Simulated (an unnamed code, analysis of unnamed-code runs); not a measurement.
**The vacancy V_Cl (F centre) in NaCl (Fm-3m) at charge 0**

Aim: the structure, spin and electronic states of V_Cl (F centre) in NaCl (Fm-3m) with charge 0. The model is a cell of 64 host atoms with 1 Cl taken out.

Program: the unnamed code. Level of theory: plane-wave PAW DFT, LDA; relaxation and single points of a defect supercell. Results are calculated unless marked as measured.

### 1. The starting structure

The cell holds 63 atoms: 32 Na and 31 Cl. Cell: a = 10.928 Å, b = 10.928 Å, c = 10.928 Å, α = 90.0°, β = 90.0°, γ = 90.0°. It derives from NaCl (space group Fm-3m). Nearest the centre at fractional (0.250, 0.500, 0.500): Na12 at 2.73 Å, Na27 at 2.73 Å, Na28 at 2.73 Å, Na19 at 2.73 Å, Na25 at 2.73 Å, Na56 at 2.73 Å, Cl14 at 3.86 Å, Cl8 at 3.86 Å.

Coordinates:

```xyz
63
Lattice="10.9276 0.0000 0.0000 0.0000 10.9276 0.0000 0.0000 0.0000 10.9276" Properties=species:S:1:pos:R:3 pbc="T T T"
Na    0.0000    0.0000    0.0000
Na    0.0000    2.7319    2.7319
Na    2.7319    0.0000    2.7319
Na    2.7319    2.7319    0.0000
Cl    0.0000    0.0000    2.7319
Cl    0.0000    2.7319    0.0000
Cl    2.7319    0.0000    0.0000
Cl    2.7319    2.7319    2.7319
Na    0.0000    0.0000    5.4638
Na    0.0000    2.7319    8.1957
Na    2.7319    0.0000    8.1957
Na    2.7319    2.7319    5.4638
Cl    0.0000    0.0000    8.1957
Cl    0.0000    2.7319    5.4638
Cl    2.7319    0.0000    5.4638
Cl    2.7319    2.7319    8.1957
Na    0.0000    5.4638    0.0000
Na    0.0000    8.1957    2.7319
Na    2.7319    5.4638    2.7319
Na    2.7319    8.1957    0.0000
Cl    0.0000    5.4638    2.7319
Cl    0.0000    8.1957    0.0000
Cl    2.7319    5.4638    0.0000
Cl    2.7319    8.1957    2.7319
Na    0.0000    5.4638    5.4638
Na    0.0000    8.1957    8.1957
Na    2.7319    5.4638    8.1957
Na    2.7319    8.1957    5.4638
Cl    0.0000    5.4638    8.1957
Cl    0.0000    8.1957    5.4638
Cl    2.7319    8.1957    8.1957
Na    5.4638    0.0000    0.0000
Na    5.4638    2.7319    2.7319
Na    8.1957    0.0000    2.7319
Na    8.1957    2.7319    0.0000
Cl    5.4638    0.0000    2.7319
Cl    5.4638    2.7319    0.0000
Cl    8.1957    0.0000    0.0000
Cl    8.1957    2.7319    2.7319
Na    5.4638    0.0000    5.4638
Na    5.4638    2.7319    8.1957
Na    8.1957    0.0000    8.1957
Na    8.1957    2.7319    5.4638
Cl    5.4638    0.0000    8.1957
Cl    5.4638    2.7319    5.4638
Cl    8.1957    0.0000    5.4638
Cl    8.1957    2.7319    8.1957
Na    5.4638    5.4638    0.0000
Na    5.4638    8.1957    2.7319
Na    8.1957    5.4638    2.7319
Na    8.1957    8.1957    0.0000
Cl    5.4638    5.4638    2.7319
Cl    5.4638    8.1957    0.0000
Cl    8.1957    5.4638    0.0000
Cl    8.1957    8.1957    2.7319
Na    5.4638    5.4638    5.4638
Na    5.4638    8.1957    8.1957
Na    8.1957    5.4638    8.1957
Na    8.1957    8.1957    5.4638
Cl    5.4638    5.4638    8.1957
Cl    5.4638    8.1957    5.4638
Cl    8.1957    5.4638    5.4638
Cl    8.1957    8.1957    8.1957
```

The host's dielectric constants go in as inputs: 2.57 for the electrons alone, 6.01 with the ions, from a response run on this crystal (DFPT, PBEsol) at that run's own cell.

The cell's shortest repeat is 10.9 Å.

The run is spin-polarised, with the moment locked to 1 μB.

### 2. Geometry, LDA

Each atom starts 0.05 Å or so off its site in a random direction: a symmetric start keeps its symmetry, and would miss off-centre moves and Jahn–Teller distortions. Forces are taken at the zone centre alone. The electron count is odd, so at least one spin is unpaired; this run locks the moment at 1 μB.

q0_M1.relax_smeared/input.yaml

```yaml
crystal:
  lattice:
    - [5.46378745, 0.0, 0.0]
    - [0.0, 5.46378745, 0.0]
    - [0.0, 0.0, 5.46378745]
  atoms:
    - { symbol: Na, position: [0.0, 0.0, 0.0] }
    - { symbol: Na, position: [0.0, 0.5, 0.5] }
    - { symbol: Na, position: [0.5, 0.0, 0.5] }
    - { symbol: Na, position: [0.5, 0.5, 0.0] }
    - { symbol: Cl, position: [0.0, 0.0, 0.5] }
    - { symbol: Cl, position: [0.0, 0.5, 0.0] }
    - { symbol: Cl, position: [0.5, 0.0, 0.0] }
    - { symbol: Cl, position: [0.5, 0.5, 0.5] }
  supercell: [2, 2, 2]
  defects: [{ vacancy: 30 }]
basis:
  ecutwfc: 420
  xc_grid: 2
hamiltonian:
  xc: lda
kpoints:
  mp_grid: { grid: [1, 1, 1] }
magnetization:
  spin_polarized: true
  initial_magnetization: 1
  spin_locking: { lock_magnetization: hard }
scf:
  occupations: { method: fermi_dirac, width: 0.01 }
  max_iter: 100
output:
  forces: true
  charged_corrections: { epsilon: 2.57, static_epsilon: 6.01 }
relax:
  f_tol: 0.01
  max_steps: 80
  random_displacement: { amplitude: 0.05, seed: 7 }
checkpoint:
  write: "../q0_M1.relax_smeared.run"
  compress: false
  write_wavefunctions: true
  write_every: 100000
```

Launch:

```bash
$ dft run input.yaml --threads 4 --pin off --max-ram 7536MiB --backend cpu --events-out ev --progress --plain --runs-dir out
```

Numbers of over 12 decimals in the logs are rounded to 6 here.

The log of the run:

```text
[... repeated set-up lines and file paths are left out, and long positions are rounded to six places ...]
Engine: dft, x86_64-unknown-linux-gnu
Pseudopotentials: kind: paw
Pseudopotential: Na, paw, valence charge 9, recommended cutoff 420 eV (normal), Na.paw
Pseudopotential: Cl, paw, valence charge 7, recommended cutoff 420 eV (normal), Cl.paw
Functional definition: SPW92
  exchange = slater_x
  correlation = pw_c
Crystal: 63 atoms, lattice volume = 1304.882 Å³
Basis set: ecut = 420 eV, 25533 PW (Γ), exchange–correlation on 150×150×150 points (8 copies of the dense FFT grid, shifted against one another)
Bands: 316, of which v1, the nominal top of the filled ones, is band 253 counted from 1 (252 counted from 0)
Symmetry: 1 space group operations
k-points: 1
Non-local potential: Na, projectors of the file, l = 0: 3, l = 1: 2, l = 2: 1
Non-local potential: Cl, projectors of the file, l = 0: 2, l = 1: 2, l = 2: 2
PAW form: soft (Blöchl's): semilocal exchange-correlation on the pseudo side does not see the compensation charge
PAW frozen core: Na, regenerated for the run's functional, and the local potential with it (the file was generated under x = pbe(κ = 0.804, μ = 0.219515), c = pbe(β = 0.066725))
PAW frozen core: Cl, regenerated for the run's functional, and the local potential with it (the file was generated under x = pbe(κ = 0.804, μ = 0.219515), c = pbe(β = 0.066725))
PAW one-centre angular grid: Na, 110 points (default); XC on 64 Gauss nodes
PAW one-centre angular grid: Cl, 110 points (default); XC on 64 Gauss nodes
Initial density: superposition of atomic densities (chi_scale 0.1, normalization cell, long waves kept (reshape's long-wave potential 0.29 eV rms))
Starting moments: Σ|m| = 1 μB on 63 of 63 sites
Initial wavefunctions: pseudopotential atomic-orbital guess
Functional: x = slater, c = lda
SCF iter   1: F=—  HF=-79440.296163 eV  |F-HF|=—  |Δ(HF+E_count)|=         —  Δρ=3.56e-2 (↑3.39e-2 ↓3.56e-2)  dr2=6.13e1  dr2_m=3.98e-2  M=1.000 μB ∫|m|=1.010 μB  β_m=0.30  ethr=3.10e-3  ⟨swp⟩=6.0  Hψ=2612  notcnv=0  defer=30
preconditioner: auto → Resta (q_TF=auto, 2.329 Å⁻¹)  ε∞=3.0  [insulator: Δε(μ)=2.034 eV  Ē_g=11.469 eV  σ=0.010 eV  W_gap=1.00  n_scr=256 (ndim 8)  ℏωp=16.2 eV  f_vac=0.002  D(μ)=0.00/eV (n_scr^D=0)  ε∞_Penn≈3.0]
spin=Collinear: Resta preconditioning applied to the charge; magnetization (m = ρ↑ − ρ↓) channel mixes plain (no charge-response kernel on spin).
SCF iter   2: F=—  HF=-79421.679549 eV  |F-HF|=—  |Δ(HF+E_count)|=    1.86e1  Δρ=2.10e-2 (↑1.98e-2 ↓2.10e-2)  dr2=2.36e1  dr2_m=2.03e-2  M=1.000 μB ∫|m|=1.007 μB  β_m=0.51  ethr=3.10e-3  ⟨swp⟩=2.0  Hψ=1178  notcnv=0  defer=118
SCF iter   3: F=—  HF=-79410.557863 eV  |F-HF|=—  |Δ(HF+E_count)|=    1.11e1  Δρ=4.36e-3 (↑4.22e-3 ↓4.36e-3)  dr2=1.32e0  dr2_m=9.22e-4  M=1.000 μB ∫|m|=1.011 μB  β_m=0.76  ethr=3.10e-3  ⟨swp⟩=2.5  Hψ=1354  notcnv=0  defer=118
SCF iter   4: F=—  HF=-79409.826272 eV  |F-HF|=—  |Δ(HF+E_count)|=   7.32e-1  Δρ=6.75e-4 (↑6.62e-4 ↓6.75e-4)  dr2=3.17e-2  dr2_m=4.06e-5  M=1.000 μB ∫|m|=1.018 μB  β_m=0.78  ethr=2.62e-4  ⟨swp⟩=3.5  Hψ=1235  notcnv=0  defer=118
SCF iter   5: F=—  HF=-79409.822440 eV  |F-HF|=—  |Δ(HF+E_count)|=   3.83e-3  Δρ=3.08e-4 (↑3.04e-4 ↓3.08e-4)  dr2=3.28e-3  dr2_m=1.45e-6  M=1.000 μB ∫|m|=1.019 μB  β_m=0.83  ethr=6.29e-6  ⟨swp⟩=3.5  Hψ=1027  notcnv=0  defer=118
SCF iter   6: F=—  HF=-79409.823226 eV  |F-HF|=—  |Δ(HF+E_count)|=   7.86e-4  Δρ=5.48e-5 (↑5.47e-5 ↓5.48e-5)  dr2=1.57e-4  dr2_m=1.36e-7  M=1.000 μB ∫|m|=1.018 μB  β_m=0.91  ethr=6.49e-7  ⟨swp⟩=3.0  Hψ=916  notcnv=0  defer=118
SCF iter   7: F=—  HF=-79409.821680 eV  |F-HF|=—  |Δ(HF+E_count)|=   1.55e-3  Δρ=8.30e-6 (↑8.30e-6 ↓8.19e-6)  dr2=3.15e-6  dr2_m=5.87e-9  M=1.000 μB ∫|m|=1.018 μB  β_m=0.96  ethr=3.10e-8  ⟨swp⟩=2.0  Hψ=704  notcnv=0  defer=118
SCF iter   8: F=-79409.821683 eV  HF=-79409.821684 eV  |F-HF|=1.07e-7  |Δ(HF+E_count)|=   3.48e-6  Δρ=2.19e-6 (↑2.19e-6 ↓2.19e-6)  dr2=1.69e-7  dr2_m=4.15e-10  M=1.000 μB ∫|m|=1.018 μB  ethr=4.95e-10  ⟨swp⟩=3.0  Hψ=1650  notcnv=0
SCF 1 converged in 8 iterations: F = -79409.821683 eV  dr2 = 1.69e-7
  greatest PAW one-centre occupation: 0.999 electrons in one spin orbital (limit 2), on the Na atom at site 55 (counted from 0), in its partial waves of l = 0
relax step   1: F+E_penalty+E_count = -79409.82168340 eV  Δ(F+E_penalty+E_count) = +0.000e0 eV  max|allowed force component| = 2.080e-1 eV/Å  Δτ_max = 0.0000 Å  (8 SCF iters, dr2 threshold 2.50e-6 eV, accepted)
[... the SCF cycles and remarks between the steps are left out from here to the last step ...]
relax step   2: F+E_penalty+E_count = -79409.98288418 eV  Δ(F+E_penalty+E_count) = -1.612e-1 eV  max|allowed force component| = 8.173e-2 eV/Å  Δτ_max = 0.0569 Å  (6 SCF iters, dr2 threshold 2.70e-6 eV, accepted)
relax step   3: F+E_penalty+E_count = -79410.01704572 eV  Δ(F+E_penalty+E_count) = -3.416e-2 eV  max|allowed force component| = 3.932e-3 eV/Å  Δτ_max = 0.0338 Å  (6 SCF iters, dr2 threshold 4.18e-7 eV, accepted)
iter 1 solved again at ethr=1.52e-11 eV; its pass at ethr=3.10e-3 eV (dr2=7.67e-8 eV) is discarded
SCF iter   1: F=—  HF=-79410.017046 eV  |F-HF|=—  |Δ(HF+E_count)|=         —  Δρ=1.32e-6 (↑1.28e-6 ↓1.32e-6)  dr2=7.70e-8  dr2_m=8.50e-11  M=1.000 μB ∫|m|=1.020 μB  β_m=0.30  ethr=1.52e-11  ⟨swp⟩=1.0  Hψ=1758  notcnv=0  defer=118
SCF iter   2: F=-79410.017046 eV  HF=-79410.017046 eV  |F-HF|=2.50e-9  |Δ(HF+E_count)|=   5.33e-9  Δρ=8.91e-7 (↑8.60e-7 ↓8.91e-7)  dr2=4.02e-8  dr2_m=4.47e-11  M=1.000 μB ∫|m|=1.020 μB  ethr=1.52e-11  ⟨swp⟩=2.0  Hψ=1145  notcnv=0
SCF 4 converged in 2 iterations: F = -79410.017046 eV  dr2 = 4.02e-8
relax step   4: F+E_penalty+E_count = -79410.01704573 eV  Δ(F+E_penalty+E_count) = -1.094e-8 eV  max|allowed force component| = 3.934e-3 eV/Å  Δτ_max = 0.0000 Å  (2 SCF iters, accepted)
NSCF: frozen V_eff on 1 k-points
the band table was solved once a step of the walk had ended and its energy, with any forces and stress, was formed, with the checks that follow a solve (2554 applications of the Hamiltonian). They found nothing against the state; [...]
SCF converged after 2 iterations
Magnetization: 1.0000 μB (253.0000 up, 252.0000 down)
Absolute magnetization: 1.0225 μB (∫|ρ↑−ρ↓|, with the PAW one-centre terms)
Spin contamination: 0.0006 ħ² per cell (⟨S²⟩ above its minimum at these occupations)
Per-site moments (μB) at R_I (Å): [(0.000758671, 1.126862), (0.000775077, 1.125606), (0.00198508, 1.125267), [... 60 left out ...]
Free energy (F): -79410.017046 eV
Harris-Foulkes:  -79410.017046 eV  (|F-HF|=2.50e-9)
Internal energy: -79410.017046 eV  (E = F + TS)
E sigma→0 (E₀):  -79410.017046 eV
Fermi energy:    5.847105 (↑ 6.282344, ↓ 3.800698) eV
--- Per-component energies (eV) ---
  E_band       = -7247.257205
  E_kinetic    = 8900.737883
  E_local      = -47843.023888  (includes V_loc(G=0)·N_el)
  E_nonlocal   = 4672.386338
  E_hartree    = 16822.665832
  E_xc         = -4530.017245
  E_vxc        = -5387.739829  (∫ρ·V_xc dr)
  E_paw        = -27213.441573  (= ΣΔE_a)
  E_vpaw       = -1234.956436  (= ΣTr[D̂ρ^β])
  E_aug_tail   = 0.002909  (compensation charges beyond the density's cutoff)
  E_ewald      = -30229.741026
  E_core_change = 10.413725  (= ΣΔE_core)
  E_smearing   = -0.000000  (= −TS)
  E_closure    = 0.000000  (closes the sum)
  Σ components = -79410.017046   (vs F -79410.017046, Δ=0.00e0)
--- Forces (eV/Å), atoms counted from 1 ---
  atom   1  Na    -0.00037462     0.00221184     0.00135050
  atom   2  Na    -0.00076750    -0.00048692     0.00226243
  [... 5 atoms left out ...]
  atom   8  Cl    -0.00066577    -0.00070957    -0.00221361
  [... 3 atoms left out ...]
  atom  12  Na     0.00095047     0.00028254     0.00100447
  [... 1 atom left out ...]
  atom  14  Cl     0.00061657     0.00028885     0.00013188
  [... 4 atoms left out ...]
  atom  19  Na    -0.00106075    -0.00111250     0.00077776
  [... 5 atoms left out ...]
  atom  25  Na    -0.00227542     0.00224433     0.00034588
  [... 1 atom left out ...]
  atom  27  Na     0.00013523     0.00052923    -0.00126857
  atom  28  Na    -0.00058326     0.00071955    -0.00196555
  [... 16 atoms left out ...]
  atom  45  Cl    -0.00182339    -0.00222575    -0.00039322
  [... 6 atoms left out ...]
  atom  52  Cl    -0.00033651    -0.00062270    -0.00114721
  [... 3 atoms left out ...]
  atom  56  Na     0.00084822     0.00115312     0.00096730
  [... 7 atoms left out ...]
  max |Σ_I F_I| component: 3.42e-5 eV/Å
--- Band table (eV) ---
  k-point 0 ↑: bands = ["-46.7562", "-46.7559", "-46.7557", "-46.7556", [... 308 left out ...] "11.0704", "11.0708", "11.2950", "11.2955"]
  k-point 0 ↓: bands = ["-46.7486", "-46.7483", "-46.7481", "-46.7481", [... 308 left out ...] "11.0798", "11.0801", "11.3522", "11.3529"]
--- Relaxed structure (4 steps of the walk, 4 accepted, 0 SCFs on fresh bases) ---
  F+E_penalty+E_count = -79410.01704573 eV   max|allowed force component| = 3.934e-3 eV/Å
  atoms:
    - { symbol: Na, position: [0.000417, -0.000666, -0.000169] }
    - { symbol: Na, position: [0.000224, 0.249253, 0.249528] }
    [... 5 atoms left out ...]
    - { symbol: Cl, position: [0.250435, 0.250035, 0.250524] }
    [... 3 atoms left out ...]
    - { symbol: Na, position: [0.250330, 0.247368, 0.499839] }
    [... 1 atom left out ...]
    - { symbol: Cl, position: [0.000862, 0.249919, 0.499791] }
    [... 4 atoms left out ...]
    - { symbol: Na, position: [0.250465, 0.499502, 0.247878] }
    [... 5 atoms left out ...]
    - { symbol: Na, position: [-0.001393, 0.499302, 0.499844] }
    [... 1 atom left out ...]
    - { symbol: Na, position: [0.250363, 0.499435, 0.752049] }
    - { symbol: Na, position: [0.250381, 0.751372, 0.499995] }
    [... 16 atoms left out ...]
    - { symbol: Cl, position: [0.499856, 0.250029, 0.499959] }
    [... 6 atoms left out ...]
    - { symbol: Cl, position: [0.499878, 0.499505, 0.250546] }
    [... 3 atoms left out ...]
    - { symbol: Na, position: [0.502443, 0.499345, 0.499904] }
    [... 7 atoms left out ...]
```

Elapsed: 49 s, on 4 threads of AMD EPYC 7R43, shared host; peak memory 2.4 GiB.

The steps of the relaxation:

| step | energy less that of the first step (eV) | largest force component (eV/Å) |
| --- | --- | --- |
| 1 | 0.0000 | 0.2080 |
| 2 | -0.1612 | 0.0817 |
| 3 | -0.1954 | 0.0039 |
| 4 | -0.1954 | 0.0039 |

The atoms that moved most (Å, from the sites as typed, ahead of the random displacement, the mean shift of all atoms taken out):

| atom | dx | dy | dz | length |
| --- | --- | --- | --- | --- |
| Na27 | 0.000 | 0.000 | 0.024 | 0.024 |
| Na12 | -0.001 | -0.023 | -0.001 | 0.023 |
| Na56 | 0.022 | -0.001 | 0.000 | 0.022 |
| Na19 | 0.001 | 0.001 | -0.022 | 0.022 |
| Na28 | 0.000 | 0.021 | 0.001 | 0.021 |
| Na25 | -0.019 | -0.001 | 0.000 | 0.020 |
| Cl61 | -0.007 | -0.007 | 0.001 | 0.010 |
| Cl16 | 0.000 | 0.007 | -0.007 | 0.010 |

The largest force component ends at 0.0039 eV/Å, within the tolerance of 0.01 eV/Å. The energy fell by 0.20 eV, counted from the randomly displaced start.

Neighbours of the ideal centre at the end:

| atom | distance (Å) |
| --- | --- |
| Na28 | 2.747 |
| Na25 | 2.747 |
| Na27 | 2.754 |
| Na19 | 2.755 |
| Na56 | 2.759 |
| Na12 | 2.761 |
| Cl30 | 3.847 |
| Cl31 | 3.850 |
| Cl29 | 3.851 |
| Cl24 | 3.851 |
| Cl61 | 3.852 |
| Cl21 | 3.853 |
| Cl60 | 3.857 |
| Cl16 | 3.857 |
| Cl14 | 3.857 |
| Cl52 | 3.858 |

(Part 1 of 2 ends here.)

[Logs are printed without paths, hosts, clocks, repeated set-up lines and the standing remarks that a program may print on its own settings, such as how far it seeks lower states.]

[Hosts, paths, dates, database ids (printed as entryN), source tags and the programs' standing remarks are cut or masked in the printed files.]

[A defect's name tells the site on which it was built; relaxed atoms can leave that site.]

[For some hosts the program warned that the k-mesh of the response run may be too coarse for force constants and the static dielectric constant; such warnings are not shown here.]
